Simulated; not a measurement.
# The GaP/InP superlattice along [001]: levels across the interface, part 3 of 4

Aim: core levels and layer-resolved states across the GaP/InP superlattice along [001]. Spin–orbit coupling is left out of the bands throughout.

DFT, LDA, plane-wave PAW, default files, scalar-relativistic.

So far: Starting point; Relaxing the atoms; Layer-resolved bands, DOS and potential.

**3. Layer-resolved bands, DOS and potential (continued)**

Shapes are the site's partial DOS without matrix elements, which overweights lines from ligand s bands. Intensity against emission energy less the core level's binding energy, zero at the valence-band maximum; read off at these points; 7 of 10 lines; values in % of the unpolarised maximum:

```
emission energy less the core level's binding energy (eV)  Ga K-beta valence  Ga K-beta valence, E along x  Ga K-beta valence, E along y  Ga K-beta valence, E along z  Ga L3-N1  P K-beta  P K-beta, E along x
                                                    -16.0               4.04                          4.15                          4.15                          3.82      1.58     0.805                0.799
                                                    -15.0               6.04                          6.21                          6.22                          5.69      2.76      2.73                 2.70
                                                    -14.0               8.14                          8.39                          8.40                          7.63      4.18      2.79                 2.75
                                                    -13.0               13.3                          13.7                          13.7                          12.4      10.4      1.22                 1.21
                                                    -12.0               25.5                          26.4                          26.4                          23.7      28.1      1.82                 1.82
                                                    -11.0               41.8                          43.1                          43.1                          39.1      39.4      3.28                 3.26
                                                    -10.3               47.5                          49.0                          49.0                          44.5      35.8      3.81                 3.78
                                                    -10.0               46.1                          47.5                          47.5                          43.3      29.7      3.64                 3.60
                                                     -9.0               29.3                          30.0                          30.0                          28.0      13.0      2.63                 2.63
                                                     -8.0               20.6                          20.9                          20.9                          20.0      17.6      4.39                 4.43
                                                     -7.0               25.8                          25.9                          25.9                          25.5      71.8      18.8                 19.1
                                                     -6.0               33.8                          34.5                          34.5                          32.6      77.2      38.9                 37.6
                                                     -5.0               43.4                          44.4                          44.4                          41.4      35.5      28.6                 28.3
                                                     -4.0               73.5                          74.6                          74.6                          71.4      23.0      46.8                 46.7
                                                     -3.0               98.3                          99.8                          99.9                          95.3      19.1      83.8                 83.6
                                                     -2.7              100.0                           101                           101                          97.3      17.2      92.9                 92.2
                                                     -2.0               91.3                          91.7                          91.7                          90.4      12.1      99.6                 99.2
                                                     -1.0               56.8                          55.9                          55.9                          58.6      5.60      69.1                 71.1
                                                      0.0               26.3                          25.8                          25.8                          27.3      2.28      18.8                 20.4
                                                      1.0               13.1                          12.9                          12.9                          13.3      1.34      4.59                 4.76
```

Shapes are the site's partial DOS without matrix elements, which overweights lines from ligand s bands. Emission peaks, by row:

```
                        line  energy (eV)  height (%)
           Ga K-beta valence        -10.3       47.53
           Ga K-beta valence       -2.699         100
Ga K-beta valence, E along x        -10.3       49.03
Ga K-beta valence, E along x       -2.699       101.4
Ga K-beta valence, E along y        -10.3       49.04
Ga K-beta valence, E along y       -2.699       101.4
Ga K-beta valence, E along z        -10.3       44.51
Ga K-beta valence, E along z       -2.649       97.34
                    Ga L3-N1        -10.8       40.03
                    Ga L3-N1       -6.499         100
                    P K-beta       -5.949       39.05
                    P K-beta       -2.149         100
         P K-beta, E along x       -5.849       37.98
         P K-beta, E along x       -2.149       99.64
         P K-beta, E along y       -5.899       37.97
         P K-beta, E along y       -2.149       99.62
         P K-beta, E along z       -6.049        41.7
         P K-beta, E along z       -2.199       100.8
                      P L2,3       -14.65       12.76
                      P L2,3       -9.949         100
                      P L2,3       -5.649       12.25
```

Recipe: projected DOS times atomic cross section and asymmetry factor (linear light, 0° from the polarisation), occupied states only, Fermi edge at 300 K, a Lorentzian width of 0.2 eV growing by 0.03 eV per eV of binding energy, and a resolution of 0.45 eV. Curves are cut 10 eV under the photon energy, above any shell that the free atom's threshold puts out of reach, or at the lower edge of the window: 11.2 eV at 21.2 eV, 16.8 eV at 40.8 eV, 16.8 eV at 150 eV, 16.8 eV at 1486.7 eV and 16.8 eV at 5414.7 eV. Matrix elements of the solid and inelastic losses aren't modelled, nor non-dipole terms, which matter above 3 keV.

How the area divides among the shells (%):

```
shell  21.2 eV  40.8 eV  150 eV  1486.7 eV  5414.7 eV
Ga 4s      0.2      0.6     0.6        1.7        7.2
Ga 4p     15.6      0.4     0.3        0.9        1.4
Ga 3d      0.0      8.7    85.3       25.9        9.3
 P 3s      4.2      4.6     3.7        5.3       13.5
 P 3p     64.8      4.3     8.6        2.1        1.2
In 5s      0.0      0.3     0.4        1.3        7.1
In 5p     15.1      0.5     0.1        1.0        3.2
In 4d      0.0     80.5     0.9       61.8       57.2
```

Cross sections used, in Mb an electron:

```
shell  21.2 eV  40.8 eV  150 eV  1486.7 eV  5414.7 eV
Ga 4s   0.0091    0.067   0.022     5.8e-4     4.1e-5
Ga 4p     0.35    0.035  0.0076     2.1e-4     6.6e-6
Ga 3d        -     0.40    0.57     0.0015     1.1e-5
 P 3s    0.075     0.21   0.054     7.5e-4     3.1e-5
 P 3p     0.40     0.15   0.052     1.6e-4     2.0e-6
In 5s   0.0079    0.041   0.016     5.0e-4     4.3e-5
In 5p     0.37    0.050  0.0050     2.4e-4     1.4e-5
In 4d        -      2.9   0.037     0.0031     5.7e-5
```

Regions along c: GaP middle from 2.6 to 6.6 Å, InP middle from 13.7 to 18.0 Å.

The largest force component on a free atom is 0.006 eV/Å, so the atoms are at rest for these settings too.

**4. An end member: GaP**

System of this step: GaP. It takes space group I-4m2 (No. 119, tetragonal). The conventional cell has a = 3.927 Å, b = 3.927 Å, c = 5.242 Å, α = 90.00°, β = 90.00°, γ = 90.00°. Nearest to Ga lie 4 P at 2.36 Å. Nearest to P lie 4 Ga at 2.36 Å. Farther neighbours are not listed.

The pure end member fixes one end of the scale.

Input file input.yaml:

```yaml
crystal:
  lattice:
    - [3.9266523443, 0.0, 0.0]
    - [0.0, 3.9266523443, 0.0]
    - [0.0, 0.0, 5.2422100222]
  atoms:
    - { symbol: Ga, position: [0.0, 0.0, 0.0] }
    - { symbol: P, position: [0.5, 0.0, 0.25] }
    - { symbol: Ga, position: [0.5, 0.5, 0.5] }
    - { symbol: P, position: [0.0, 0.5, 0.75] }
kpoints:
  mp_grid: { grid: [8, 8, 6] }
scf:
  occupations: { method: fermi_dirac, width: 0.02 }
  n_extra_bands: 8
hamiltonian:
  xc: lda
  pseudopotentials: { kind: paw }
output:
  forces: true
  stress: true
  write_potential: true
  volumetric_format: []
  dos:
    projected: true
    de: 0.05
    e_range: [-30, 12]
    nscf_kmesh: { grid: [12, 12, 8] }
```

Launch:

```sh
dft run input.yaml --threads 3 --pin off --max-ram 8192MiB --backend cpu --events-out ev --progress --plain --runs-dir out
```

Numbers of over 12 decimals in the logs are rounded to 6 here.

Log:

```text
[...]
Crystal: 4 atoms, lattice volume = 80.828 Å³
Basis set: ecut = 420 eV, 1593 PW (Γ)
Bands: 26, of which v1, the nominal top of the filled ones, is band 18 counted from 1 (17 counted from 0)
Symmetry: 16 space group operations
[...]
k-points: 60 of 384 (time reversal used)
[...]
SCF iter   1: F=—  HF=-8867.487466 eV  |F-HF|=—  |Δ(HF+E_count)|=         —  Δρ=6.39e-3  dr2=3.38e-2  ethr=1.77e-3  ⟨swp⟩=7.0  Hψ=8166  notcnv=0  defer=2
[...]
SCF iter   7: F=-8867.474134 eV  HF=-8867.474134 eV  |F-HF|=6.78e-9  |Δ(HF+E_count)|=   1.00e-7  Δρ=3.55e-6  dr2=6.94e-9  ethr=2.78e-10  ⟨swp⟩=14.5  Hψ=11242  notcnv=0
SCF 1 converged in 7 iterations: F = -8867.474134 eV  dr2 = 6.94e-9
[...]
SCF converged after 7 iterations
Free energy (F): -8867.474134 eV
[...]
Internal energy: -8867.474134 eV  (E = F + TS)
E sigma→0 (E₀):  -8867.474134 eV
Fermi energy:    7.503839 eV
[...]
--- Stress (GPa, compression-positive) ---
       -4.018635       0.000000       0.000000
        0.000000      -4.018635       0.000000
       -0.000000       0.000000      -0.008576
  P = ⅓ Tr σ = -2.6819 GPa (-26.819 kbar)
--- Band table (eV; the first three rows and the last of 60) ---
  k-point 0: bands = [... 14 lower, 3.8935, 6.7610, 6.7610, 7.0582, 8.1104, 8.1791, 8.4609, 10.5852, ... 4 higher]
  k-point 1: bands = [... 14 lower, 4.0191, 6.1017, 6.4148, 6.4148, 7.9633, 8.6890, 9.3281, 10.2470, ... 4 higher]
  k-point 2: bands = [... 14 lower, 4.3870, 4.7128, 5.6953, 5.6953, 8.1272, 9.2729, 9.5606, 10.5875, ... 4 higher]
  k-point 59: bands = [... 14 lower, 3.2366, 3.2366, 3.3699, 3.3699, 11.8162, 11.8162, 12.0269, 12.0269, ... 4 higher]
```

Elapsed: 13 s, on 3 threads of Intel Xeon at 2.80GHz (Skylake/Cascade Lake), shared host; peak memory 0.45 GiB.

This step gave:

```yaml
free_energy: -8867.4741 eV
fermi_energy: 7.504 eV
symmetry_operations: 16
pressure: -2.682 GPa
gap_on_the_k_mesh: 0.9051 eV
share_of_occupied_states_in_no_projected_shell: 0.0026 of the occupied states in the window
```

From the valence-band maximum. Table of planar mean, electrostatic potential by z:

z (Å), planar mean, electrostatic potential (eV) and a bar from the least value:
```
     0.00      -2.56 ##############################
     0.15      -2.56 ##############################
     0.29      -2.56 ##############################
     0.58      -2.87 ###########################
     0.73      -3.46 ######################
     0.87      -4.26 ###############
     1.02      -5.11 ########
     1.16      -5.77 ##
     1.46      -5.77 ##
     1.60      -5.11 ########
     1.75      -4.26 ###############
     1.89      -3.46 ######################
     2.04      -2.87 ###########################
     2.33      -2.56 ##############################
     2.48      -2.56 ##############################
     2.62      -2.56 ##############################
     2.77      -2.56 ##############################
     3.06      -2.60 ##############################
     3.20      -2.87 ###########################
     3.35      -3.46 ######################
     3.49      -4.26 ###############
     3.64      -5.11 ########
     3.93      -6.00 
     4.08      -5.77 ##
     4.22      -5.11 ########
     4.37      -4.26 ###############
     4.51      -3.46 ######################
     4.81      -2.60 ##############################
     4.95      -2.56 ##############################
     5.10      -2.56 ##############################
```

The spectra weight each projected shell by its atomic cross section (Dirac–Hartree–Slater) and angular factor, for linear light with the analyser at 0° from the polarisation. Broadening, on top of any smearing of the DOS itself: a Gaussian of 0.6 eV and a Lorentzian of 0.2 eV plus 0.08 times the binding energy (full widths), Fermi edge at 20 K. Curves are cut 10 eV under the photon energy, above any shell that the free atom's threshold puts out of reach, or at the lower edge of the window: 11.2 eV at 21.2 eV, 16.5 eV at 100 eV, 16.5 eV at 1486.7 eV, 16.5 eV at 5414.7 eV and 16.5 eV at 9251.7 eV. Dipole terms alone, which is rough above 3 keV; no background, satellites or final-state effects.

How the area divides among the shells (%):

```
shell  21.2 eV  100 eV  1486.7 eV  5414.7 eV  9251.7 eV
Ga 4s      0.4     1.0        5.2       28.7       43.3
Ga 4p     31.4     0.2        2.9        5.7        5.0
Ga 3d      0.0    88.8       80.6       36.8       18.4
 P 3s      4.0     3.0        8.1       26.4       31.7
 P 3p     64.2     7.1        3.2        2.4        1.5
```

Cross sections used, in Mb an electron:

```
shell  21.2 eV  100 eV  1486.7 eV  5414.7 eV  9251.7 eV
Ga 4s   0.0091   0.038     5.8e-4     4.1e-5     1.2e-5
Ga 4p     0.35  0.0097     2.1e-4     6.6e-6     1.3e-6
Ga 3d        -    0.81     0.0015     1.1e-5     1.2e-6
 P 3s    0.075   0.097     7.5e-4     3.1e-5     7.2e-6
 P 3p     0.40    0.10     1.6e-4     2.0e-6     2.9e-7
```

[end of part 3 of 4]

[Logs are printed without paths, hosts, clocks, repeated set-up lines and the standing remarks that a program may print on its own settings, such as how far it seeks lower states.]

[Hosts, paths, dates, database ids (printed as entryN), source tags and the programs' standing remarks are cut or masked in the printed files.]

[Maps of the electrostatic potential energy from the program leave out the sawtooth potential of an applied field or a dipole correction, so their vacuum need not be flat; work functions include it.]
